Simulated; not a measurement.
# Deformation potentials of SiO2 (Quartz) by GW, part 3 of 3

Does the cheap functional get the change of gap under strain right for SiO2 (Quartz)?

A semilocal functional, HSE06 and G0W0, plane waves, PAW. Known limits of the many-body steps: not at the basis limit; coarse k mesh.

So far. Step 20 (Biaxial in xy +2.0 %: G0W0): The gap on the mesh goes from 5.73 eV to 8.66 eV, a correction of +2.93 eV. Between the two edge states, bare exchange in place of the xc potential would open the gap by 10.51 eV, and correlation takes back 7.58 eV. Step 21 (Biaxial in xy +2.0 %: HSE06): The gap stands +1.83 eV against PBE.

## (23) Uniaxial along x +2.0 %: PBE

input.yaml reads:

```yaml
crystal:
  lattice:
    - [5.014116, 0.0, 0.0]
    - [-2.507058, 4.2572076799, 0.0]
    - [0.0, 0.0, 5.4091]
  atoms:
    - { symbol: Si, position: [0.5288486704, 0.0, 0.3333333333] }
    - { symbol: Si, position: [0.0014012453, 0.5326803334, 0.6678550328] }
    - { symbol: Si, position: [0.4687209118, 0.4673196666, -0.0011883661] }
    - { symbol: O, position: [0.146955388, 0.4093084649, 0.8783174697] }
    - { symbol: O, position: [0.5821701964, 0.7270909742, 0.2191951215] }
    - { symbol: O, position: [0.2708827325, 0.8625880221, 0.552460299] }
    - { symbol: O, position: [0.4082947104, 0.1374119779, 0.1142063677] }
    - { symbol: O, position: [0.737646923, 0.5906915351, 0.7883491969] }
    - { symbol: O, position: [0.8550792223, 0.2729090258, 0.4474715452] }
kpoints:
  mp_grid: { grid: [6, 6, 4] }
  band_path:
    path:
      - [0.0, 0.0, 0.0]
      - [0.5, 0.0, 0.0]
      - [0.33333333, 0.33333333, 0.0]
      - [0.0, 0.0, 0.5]
      - [0.5, 0.0, 0.5]
      - [0.33333333, 0.33333333, 0.5]
      - [0.0, 0.0, 0.05]
    npoints: 1
hamiltonian:
  xc: pbe
  pseudopotentials: { kind: paw, paw: { folder: soft_1 } }
scf:
  occupations: { method: fermi_dirac, width: 0.02 }
  n_extra_bands: 7
output:
  eigenvalues: true
  forces: true
  stress: true
```

Command:

```
$ dft run input.yaml --threads 4 --pin off --max-ram 138240MiB --backend cuda --events-out ev --progress --plain --runs-dir out --devices 1 --max-vram 26GiB
```

Elapsed: 7.3 s, on 1 × NVIDIA H100 80GB HBM3 (shared by 3 runs) with 4 threads of AMD EPYC 7R13 (Zen 3), shared host; peak memory 0.92 GiB; 4 s of CPU time.

This step gave:

| Quantity | Value |
| --- | --- |
| pressure | 1.496 GPa |
| gap | 5.783 eV |
| valence top at | K |
| conduction bottom at | Γ |
| least direct gap | 6.044 eV |

The gap is indirect, with the least direct gap 0.26 eV higher.

## (24) Uniaxial along x +2.0 %: G0W0

This step: G0W0 on PBE, plane waves, PAW; PAW set soft_1.

input.yaml, the sections that differ from step 23:

```yaml
kpoints:
  mp_grid: { grid: [6, 6, 2] }
scf:
  occupations: { method: fixed }
gw:
  n_empty_bands: 425
  ecut_chi: 140
  qp_bands: [v3, c3]
  qp_kpoints: band_edges
  screening: { model: contour_deformation }
# crystal, hamiltonian: as in step 23
# output: removed
```

Elapsed: 40 s, on 1 × NVIDIA H100 80GB HBM3 (shared by 3 runs) with 4 threads; peak memory 2.2 GiB; 59 s of CPU time.

Numbers from this step:

```yaml
bands_summed: 449
rpa_eps_infinity_on_this_mesh_eigenvalues: 2.354, 2.368, 2.386
plane_waves_in_the_screening_matrix: 435
g0w0_gap_on_the_mesh: 8.708 eV
k_of_the_valence_top: 0.3333, 0.3333, 0
k_of_the_conduction_bottom: 0, 0, 0
starting_gap_on_the_mesh: 5.783 eV
least_direct_g0w0_gap_on_the_computed_points: 9.020 eV
```

The gap on the mesh goes from 5.78 eV to 8.71 eV, a correction of +2.92 eV. Between the two edge states, bare exchange in place of the xc potential would open the gap by 10.55 eV, and correlation takes back 7.62 eV.

## (25) Uniaxial along x +2.0 %: HSE06

This step: DFT, HSE06, plane waves, PAW; PAW set soft_1.

Edit input.yaml of step 24 so:

```diff
@@ -17,4 +17,14 @@
   mp_grid: { grid: [6, 6, 2] }
+  band_path:
+    path:
+      - [0.0, 0.0, 0.0]
+      - [0.5, 0.0, 0.0]
+      - [0.33333333, 0.33333333, 0.0]
+      - [0.0, 0.0, 0.5]
+      - [0.5, 0.0, 0.5]
+      - [0.33333333, 0.33333333, 0.5]
+      - [0.0, 0.0, 0.05]
+    npoints: 1
 hamiltonian:
-  xc: pbe
+  xc: hse06
   pseudopotentials: { kind: paw, paw: { folder: soft_1 } }
@@ -22,7 +32,8 @@
   occupations: { method: fixed }
-gw:
-  n_empty_bands: 425
-  ecut_chi: 140
-  qp_bands: [v3, c3]
-  qp_kpoints: band_edges
-  screening: { model: contour_deformation }
+  n_extra_bands: 7
+output:
+  eigenvalues: true
+  write_density: true
+  write_potential: true
+  elf: true
+  volumetric_format: npy
```

Run time: 33 s. Hardware: 1 × NVIDIA H100 80GB HBM3 (shared by 3 runs) with 4 threads; peak memory 1.5 GiB; 31 s of CPU time.

This step gave:

```yaml
gap: 7.624 eV
valence_top_at: K
conduction_bottom_at: Γ
least_direct_gap: 7.896 eV
```

The gap stands +1.84 eV against PBE.

## (26) Gaps under strain

Gaps in eV; G0W0 is the start's gap plus the shift on one mesh and one count of bands for all cells.

| strain | PBE | G0W0@PBE | HSE06 | change, PBE | change, G0W0@PBE | change, HSE06 |
| --- | --- | --- | --- | --- | --- | --- |
| unstrained | 5.85 | 8.77 | 7.70 | - | - | - |
| hydrostatic -0.5 % | 5.89 | 8.81 | 7.74 | +0.043 | +0.041 | +0.049 |
| hydrostatic +1.5 % | 5.73 | 8.65 | 7.56 | −0.120 | −0.117 | −0.138 |
| uniaxial along z -1.5 % | 5.88 | 8.80 | 7.73 | +0.033 | +0.030 | +0.038 |
| biaxial in xy +2.0 % | 5.73 | 8.66 | 7.56 | −0.118 | −0.115 | −0.133 |
| uniaxial along x +2.0 % | 5.78 | 8.71 | 7.62 | −0.063 | −0.062 | −0.071 |

## (27) What came out

* unstrained: PBE 5.85, G0W0@PBE 8.77, HSE06 7.70 eV
* hydrostatic -0.5 %: PBE 5.89, G0W0@PBE 8.81, HSE06 7.74 eV
* hydrostatic +1.5 %: PBE 5.73, G0W0@PBE 8.65, HSE06 7.56 eV
* uniaxial along z -1.5 %: PBE 5.88, G0W0@PBE 8.80, HSE06 7.73 eV
* biaxial in xy +2.0 %: PBE 5.73, G0W0@PBE 8.66, HSE06 7.56 eV
* uniaxial along x +2.0 %: PBE 5.78, G0W0@PBE 8.71, HSE06 7.62 eV

**Reading.** Hydrostatic -0.5 %: the G0W0@PBE gap changes by +0.04 eV. Hydrostatic +1.5 %: the G0W0@PBE gap changes by −0.12 eV. Uniaxial along z -1.5 %: the G0W0@PBE gap changes by under 0.03 eV, which these settings can't resolve. Biaxial in xy +2.0 %: the G0W0@PBE gap changes by −0.11 eV. The slope for hydrostatic strain is −0.079 eV for each per cent, between hydrostatic -0.5 % and hydrostatic +1.5 %. The slope for biaxial xy strain is −0.057 eV for each per cent, between unstrained and biaxial in xy +2.0 %. The slope for uniaxial x strain is −0.031 eV for each per cent, between unstrained and uniaxial along x +2.0 %. PBE misses the unstrained G0W0@PBE gap by −2.92 eV but its changes by 0.003 eV at most. HSE06 misses the unstrained G0W0@PBE gap by −1.07 eV but its changes by 0.021 eV at most. Levels are read on the mesh, at the zone's corners and at the band edges found on the unstrained path, so a valley that moves off them is missed. The count of screening plane waves jumps between cells, which leaves noise of a few hundredths of an eV in G0W0. The 6×6×2 mesh is coarse for this cell (its supercell is 11 Å along the shortest edge). The RPA ε∞ on it, from the PBE start, is 2.38 and 2.42; such meshes misread the long-range screening, most where the gap is narrow.

[Paths, hosts, dates, memory and timing lines, banners, echoed tables and standing remarks are left out of the program output.]

[Logs are printed without paths, hosts, clocks, repeated set-up lines and the standing remarks that a program may print on its own settings, such as how far it seeks lower states.]

[Runs of the session that timed out or met a known fault of the program may be left out.]

[Cells called generated may have been cut or substituted from an entry of the Crystallography Open Database or the Materials Project.]

[Hosts, paths, dates, database ids (printed as entryN), source tags and the programs' standing remarks are cut or masked in the printed files.]
